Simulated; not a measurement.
# Charge state +1 of N_i (7-fold void) in Be3N2 (P6_3/mmc), part 3 of 3

One charge state (+1) of a self-interstitial in Be3N2 (P6_3/mmc), run in a cell of 120 host atoms with 1 N put in.

Plane-wave PAW DFT, PBEsol and r2SCAN; relaxation and single points of a defect supercell at fixed charge in a uniform background.

So far. Step 3 (Single point on the relaxed structure): Under PBEsol at the first k-point of a 2×2×2 shifted mesh, the highest filled state is spread over 9 of 121 atoms, and the lowest empty one, 0.73 eV above it, is spread over 6 of 121 atoms.

## Step 5: One more run at this charge

Level of this step: plane-wave DFT, PBEsol; single point of a charged defect supercell on the structure relaxed with PBEsol, settings changed.

A result that moves with a numerical setting isn't converged in it, so settings are changed against the first run's last step.

qp1.try0/input.yaml

```yaml
crystal:
  lattice:
    - [8.51188336, 4.91433815, 0.0]
    - [-8.51188336, 4.91433815, 0.0]
    - [0.0, 0.0, 9.71005664]
  atoms:
    - { symbol: Be, position: [-0.00022592, 0.33494765, 0.07995187] }
    - { symbol: Be, position: [0.16819894, 0.16634725, 0.07994721] }
    - { symbol: Be, position: [0.33254179, -0.00212877, 0.07846411] }
    - { symbol: Be, position: [0.0007452, 0.16729771, 0.5754709] }
    - { symbol: Be, position: [0.16802432, -0.00191037, 0.57851845] }
    - { symbol: Be, position: [0.33193445, 0.32956597, 0.57865211] }
    - { symbol: Be, position: [0.0053189, 0.17202613, 0.91723457] }
    - { symbol: Be, position: [0.1673195, 0.00033021, 0.92247092] }
    - { symbol: Be, position: [0.33041023, 0.32849211, 0.92120207] }
    - { symbol: Be, position: [-0.00175737, 0.33387452, 0.42250044] }
    - { symbol: Be, position: [0.16738622, 0.16494027, 0.4224825] }
    - { symbol: Be, position: [0.33157512, -0.00144918, 0.42131167] }
    - { symbol: Be, position: [-0.00091726, -0.00275692, 0.25871482] }
    - { symbol: Be, position: [0.16336406, 0.32998865, 0.2562781] }
    - { symbol: Be, position: [0.33143244, 0.16412636, 0.25015716] }
    - { symbol: Be, position: [0.00166435, 0.00126562, 0.74005733] }
    - { symbol: Be, position: [0.16682654, 0.33345404, 0.74491292] }
    - { symbol: Be, position: [0.33269642, 0.16538382, 0.75058232] }
    - { symbol: "N", position: [0.00650007, 0.00486155, 0.00162987] }
    - { symbol: "N", position: [0.16508678, 0.33171483, 0.00056367] }
    - { symbol: "N", position: [0.33268624, 0.16413426, 0.0006569] }
    - { symbol: "N", position: [-0.00045659, -0.00101382, 0.49813157] }
    - { symbol: "N", position: [0.16509532, 0.33172123, 0.5005613] }
    - { symbol: "N", position: [0.33216227, 0.16464786, 0.50065582] }
    - { symbol: "N", position: [-0.0020459, 0.33166461, 0.25168177] }
    - { symbol: "N", position: [0.16502957, 0.16457697, 0.25166888] }
    - { symbol: "N", position: [0.33143591, -0.00204851, 0.25008681] }
    - { symbol: "N", position: [3.967e-05, 0.16666385, 0.74674361] }
    - { symbol: "N", position: [0.16637436, -0.00071734, 0.74987691] }
    - { symbol: "N", position: [0.33223559, 0.33178076, 0.7494739] }
    - { symbol: Be, position: [-0.00210904, 0.83256579, 0.08112126] }
    - { symbol: Be, position: [0.1628787, 0.6631263, 0.07869022] }
    - { symbol: Be, position: [0.32486026, 0.49142195, 0.08391329] }
    - { symbol: Be, position: [-0.00138285, 0.66491529, 0.5798477] }
    - { symbol: Be, position: [0.16280007, 0.49848526, 0.57867015] }
    - { symbol: Be, position: [0.32914753, 0.83287461, 0.57871215] }
    - { symbol: Be, position: [-0.0023449, 0.66557102, 0.92269036] }
    - { symbol: Be, position: [0.16197359, 0.49709413, 0.92120715] }
    - { symbol: Be, position: [0.3322999, 0.83086355, 0.9200385] }
    - { symbol: Be, position: [0.00106209, 0.83060115, 0.42244866] }
    - { symbol: Be, position: [0.16217202, 0.66535644, 0.42265431] }
    - { symbol: Be, position: [0.32944458, 0.49614237, 0.42567455] }
    - { symbol: Be, position: [-0.00250083, 0.49806458, 0.25055228] }
    - { symbol: Be, position: [0.16521492, 0.83130501, 0.24864582] }
    - { symbol: Be, position: [0.32852615, 0.66217681, 0.26110629] }
    - { symbol: Be, position: [-0.00124236, 0.49932249, 0.75097232] }
    - { symbol: Be, position: [0.16498445, 0.83214696, 0.75253855] }
    - { symbol: Be, position: [0.33110439, 0.66620327, 0.74241423] }
    - { symbol: "N", position: [-0.00248637, 0.49932557, 0.00050857] }
    - { symbol: "N", position: [0.16509839, 0.8317264, 0.00057564] }
    - { symbol: "N", position: [0.32367932, 0.6585788, -0.00046682] }
    - { symbol: "N", position: [-0.00197312, 0.49879777, 0.50051362] }
    - { symbol: "N", position: [0.16509971, 0.83172754, 0.50058515] }
    - { symbol: "N", position: [0.3306458, 0.66445723, 0.50302876] }
    - { symbol: "N", position: [-0.00159879, 0.83111997, 0.25175739] }
    - { symbol: "N", position: [0.16381948, 0.66416693, 0.25129275] }
    - { symbol: "N", position: [0.33015171, 0.49677984, 0.25440674] }
    - { symbol: "N", position: [-0.00124199, 0.66550115, 0.75107116] }
    - { symbol: "N", position: [0.16515986, 0.49886526, 0.74948412] }
    - { symbol: "N", position: [0.33179955, 0.83233231, 0.74940698] }
    - { symbol: Be, position: [0.49654758, 0.32962299, 0.07868422] }
    - { symbol: Be, position: [0.66577847, 0.16443879, 0.08111541] }
    - { symbol: Be, position: [0.86387315, 0.03045596, 0.08410806] }
    - { symbol: Be, position: [0.49835978, 0.16513656, 0.57985631] }
    - { symbol: Be, position: [0.66516397, 0.00114318, 0.57443449] }
    - { symbol: Be, position: [0.83152944, 0.33481407, 0.57852636] }
    - { symbol: Be, position: [0.4989004, 0.16436398, 0.92270416] }
    - { symbol: Be, position: [0.67448056, 0.01948134, 0.91265708] }
    - { symbol: Be, position: [0.83365761, 0.33384345, 0.92247722] }
    - { symbol: Be, position: [0.49865104, 0.32862935, 0.42263791] }
    - { symbol: Be, position: [0.66413495, 0.16778679, 0.4224568] }
    - { symbol: Be, position: [0.83213756, -0.00115267, 0.42248309] }
    - { symbol: Be, position: [0.498089, -0.0013063, 0.25565051] }
    - { symbol: Be, position: [0.66467134, 0.33184699, 0.24862949] }
    - { symbol: Be, position: [0.83061429, 0.16572458, 0.25831718] }
    - { symbol: Be, position: [0.49813224, -0.00128677, 0.74612507] }
    - { symbol: Be, position: [0.66552165, 0.33160831, 0.75253517] }
    - { symbol: Be, position: [0.83462985, 0.16828822, 0.73967077] }
    - { symbol: "N", position: [0.50119765, -0.00433063, 0.00048674] }
    - { symbol: "N", position: [0.66510114, 0.33173021, 0.00057981] }
    - { symbol: "N", position: [0.83828953, 0.17316747, 0.00175195] }
    - { symbol: "N", position: [0.49752861, -0.00069389, 0.5004592] }
    - { symbol: "N", position: [0.66509446, 0.33172491, 0.50058421] }
    - { symbol: "N", position: [0.8323607, 0.1661823, 0.49833642] }
    - { symbol: "N", position: [0.4975364, 0.33044809, 0.25128354] }
    - { symbol: "N", position: [0.66449202, 0.16503082, 0.25175582] }
    - { symbol: "N", position: [0.83082428, -0.00253861, 0.24979367] }
    - { symbol: "N", position: [0.49887445, 0.16538122, 0.75108254] }
    - { symbol: "N", position: [0.66663929, 0.00302711, 0.74284487] }
    - { symbol: "N", position: [0.83265407, 0.33300096, 0.74987935] }
    - { symbol: Be, position: [0.477445, 0.82262706, 0.08854344] }
    - { symbol: Be, position: [0.65576855, 0.64398263, 0.08854062] }
    - { symbol: Be, position: [0.83130504, 0.49910142, 0.07845571] }
    - { symbol: Be, position: [0.49803649, 0.66458433, 0.57865426] }
    - { symbol: Be, position: [0.66606225, 0.49566926, 0.57869838] }
    - { symbol: Be, position: [0.83458444, 0.83194249, 0.57442196] }
    - { symbol: Be, position: [0.46628627, 0.63298699, 0.91701525] }
    - { symbol: Be, position: [0.66442688, 0.49903818, 0.92004264] }
    - { symbol: Be, position: [0.85273732, 0.84081828, 0.91263416] }
    - { symbol: Be, position: [0.49561152, 0.831498, 0.42672992] }
    - { symbol: Be, position: [0.66501641, 0.6623111, 0.42671435] }
    - { symbol: Be, position: [0.83184069, 0.49830694, 0.42130654] }
    - { symbol: Be, position: [0.49556404, 0.49516208, 0.26150339] }
    - { symbol: Be, position: [0.66157051, 0.82820917, 0.25862847] }
    - { symbol: Be, position: [0.83207182, 0.6647377, 0.25511455] }
    - { symbol: Be, position: [0.49957246, 0.49772106, 0.74282238] }
    - { symbol: Be, position: [0.6686023, 0.83521767, 0.74246248] }
    - { symbol: Be, position: [0.83210032, 0.66475288, 0.74556866] }
    - { symbol: "N", position: [0.49191593, 0.49030691, -0.00058164] }
    - { symbol: "N", position: [0.71368384, 0.8802546, -0.04312085] }
    - { symbol: "N", position: [0.82901276, 0.66778404, 0.00065536] }
    - { symbol: "N", position: [0.49782568, 0.49726319, 0.50281239] }
    - { symbol: "N", position: [0.66509489, 0.83172356, 0.5005756] }
    - { symbol: "N", position: [0.83266611, 0.66414605, 0.50067358] }
    - { symbol: "N", position: [0.49375922, 0.83016115, 0.25834078] }
    - { symbol: "N", position: [0.66355954, 0.66041452, 0.25831742] }
    - { symbol: "N", position: [0.83132393, 0.49807134, 0.25008308] }
    - { symbol: "N", position: [0.4993581, 0.66597825, 0.75134495] }
    - { symbol: "N", position: [0.66569749, 0.49842045, 0.74940305] }
    - { symbol: "N", position: [0.83642106, 0.83327895, 0.74282263] }
    - { symbol: "N", position: [0.61649101, 0.78318538, 0.04428199] }
  host:
    repeats: [2, 2, 1]
    atoms:
      - { symbol: Be, position: [0.0, 0.66666667, 0.07824696] }
      - { symbol: Be, position: [0.33333333, 0.33333333, 0.07824696] }
      # ... 28 more atoms of the perfect host
total_charge: 1
basis:
  ecutwfc: 420
  xc_grid: 1
hamiltonian:
  xc: pbesol
kpoints:
  mp_grid: { grid: [1, 1, 1], shift: [0.25, 0.25, 0.25] }
scf:
  occupations: { method: fixed }
  max_iter: 60
output:
  forces: true
  eigenvalues: true
  charged_corrections:
    epsilon: [4.54, 4.54, 5.47]
    static_epsilon: [11.71, 11.71, 32.82]
    defect_position: [0.5, 0.666667, 0.09025]
```

Run with:

```console
$ dft run input.yaml --threads 4 --pin off --max-ram 7536MiB --backend cpu --events-out ev --progress --plain --runs-dir out
```

Numbers of over 12 decimals in the logs are rounded to 6 here.

Output:

```text
[...]
Crystal: 121 atoms, lattice volume = 812.349 Å³
Basis set: ecut = 420 eV, 15933 PW (Γ)
Bands: 315, of which v1, the nominal top of the filled ones, is band 194 counted from 1 (193 counted from 0)
Symmetry: 1 space group operations
[...]
k-points: 1
[...]
SCF iter   1: F=—  HF=-25190.318242 eV  |F-HF|=—  |Δ(HF+E_count)|=         —  Δρ=1.11e-2  dr2=1.11e0  ethr=1.77e-3  ⟨swp⟩=6.0  Hψ=1437  notcnv=0  defer=119
[...]
SCF iter   8: F=-25190.002755 eV  HF=-25190.002755 eV  |F-HF|=4.78e-9  |Δ(HF+E_count)|=   9.58e-8  Δρ=2.04e-6  dr2=2.09e-8  ethr=2.58e-11  ⟨swp⟩=14.0  Hψ=1273  notcnv=0
SCF 1 converged in 8 iterations: F = -25190.002755 eV  dr2 = 2.09e-8
[...]
SCF converged after 8 iterations
Free energy (F): -25190.002755 eV
[...]
Internal energy: -25190.002755 eV  (E = F + TS)
E sigma→0 (E₀):  -25190.002755 eV
Fermi energy:    8.170729 eV
[...]
--- Forces (eV/Å), atoms counted from 1 ---
  atom   1  Be     0.00109599     0.00106850     0.00175671
  atom   2  Be    -0.00059439     0.00118873     0.00097759
  [... 30 atoms left out ...]
  atom  33  Be    -0.00018676     0.00094251     0.00013918
  [... 17 atoms left out ...]
  atom  51  N      0.00227989     0.00176588     0.00082058
  [... 5 atoms left out ...]
  atom  57  N      0.00037031     0.00076632    -0.00153015
  [... 33 atoms left out ...]
  atom  91  Be    -0.00177771     0.00414183    -0.00320954
  atom  92  Be    -0.00108381     0.00260847    -0.00491727
  [... 4 atoms left out ...]
  atom  97  Be     0.00005785     0.00223506    -0.00160621
  [... 6 atoms left out ...]
  atom 104  Be     0.00002049     0.00244407     0.00290555
  [... 4 atoms left out ...]
  atom 109  N     -0.00007357     0.00199846    -0.00112231
  [... 5 atoms left out ...]
  atom 115  N      0.00151865     0.00094274    -0.00255094
  [... 5 atoms left out ...]
  atom 121  N      0.00337296     0.01306529     0.00053095
  max |Σ_I F_I| component: 2.99e-3 eV/Å
[...]
--- Band table (eV) ---
[...]
```

The job ended after 17 s (4 threads of Arm Neoverse V2, shared host; peak memory 1.5 GiB; 66 s of CPU time).

What was changed: basis.xc_grid = 1 (was 2). The energy moves by 1.5 meV alone, so this change doesn't matter here.

From the caveats of place-levels on the PBEsol run of this state at a 2×2×2 shifted mesh, each cut to its opening words:

- charge +1: its displacements don't fall off away from the defect: farther atoms stand 0.029 Å off the host's places

## Step 6: Results

| Item | Value |
| --- | --- |
| charge | +1 |
| total moment | none, the run has no spin polarisation |
| energy gained in the first finished relaxation of this state as set up | 10.44 eV, from the start as set up |
| largest displacement from the places given at the start (PBEsol) | 1.23 Å |
| neighbours of N121 (PBEsol) | N 1.28, Be 1.65, Be 1.65, Be 1.93, Be 2.13, Be 2.46, Be 2.46, Be 2.46 Å |
| correction by place-levels, image charge and alignment (PBEsol) | 0.20 eV |
| highest filled state at the first k-point | spread over 9 of 121 atoms |
| lowest empty state at the first k-point | 0.73 eV above it, spread over 6 of 121 atoms |

In words: At charge +1 the cell relaxes by 10.44 eV from its start (a figure that depends in part on that start) in its first finished relaxation; after the last one (PBEsol) atoms stand up to 1.23 Å from the places given at the start; at the first k-point the highest filled state is spread over 9 of 121 atoms and the lowest empty one lies 0.73 eV above it. place-levels (PBEsol) holds charge +1 at 0 μB (lowest) and 2 μB (0.14 eV over the lowest), and puts (+1/0) at 0.37 eV above the valence top, with a gap of 3.25 eV. The energy fell by 10.436 eV from the randomly displaced start; against the sites as typed, N121 ends farthest off, by 1.23 Å, once the mean shift is taken out. N121 ends 1.23 Å from where it was put, so the defect's name tells the start alone. Against a neutral run at the same places, place-levels reads the difference in charge as narrow (1.14 Å where it is widest against the cell, wide from 1.47 Å); the carrier so read can be that of either run. Keep in mind: PBEsol makes the gap too small and tends to spread out bound carriers.

[Logs are printed without paths, hosts, clocks, repeated set-up lines and the standing remarks that a program may print on its own settings, such as how far it seeks lower states.]

[Hosts, paths, dates, database ids (printed as entryN), source tags and the programs' standing remarks are cut or masked in the printed files.]

[A defect's name tells the site on which it was built; relaxed atoms can leave that site.]

[For some hosts the program warned that the k-mesh of the response run may be too coarse for force constants and the static dielectric constant; such warnings are not shown here.]
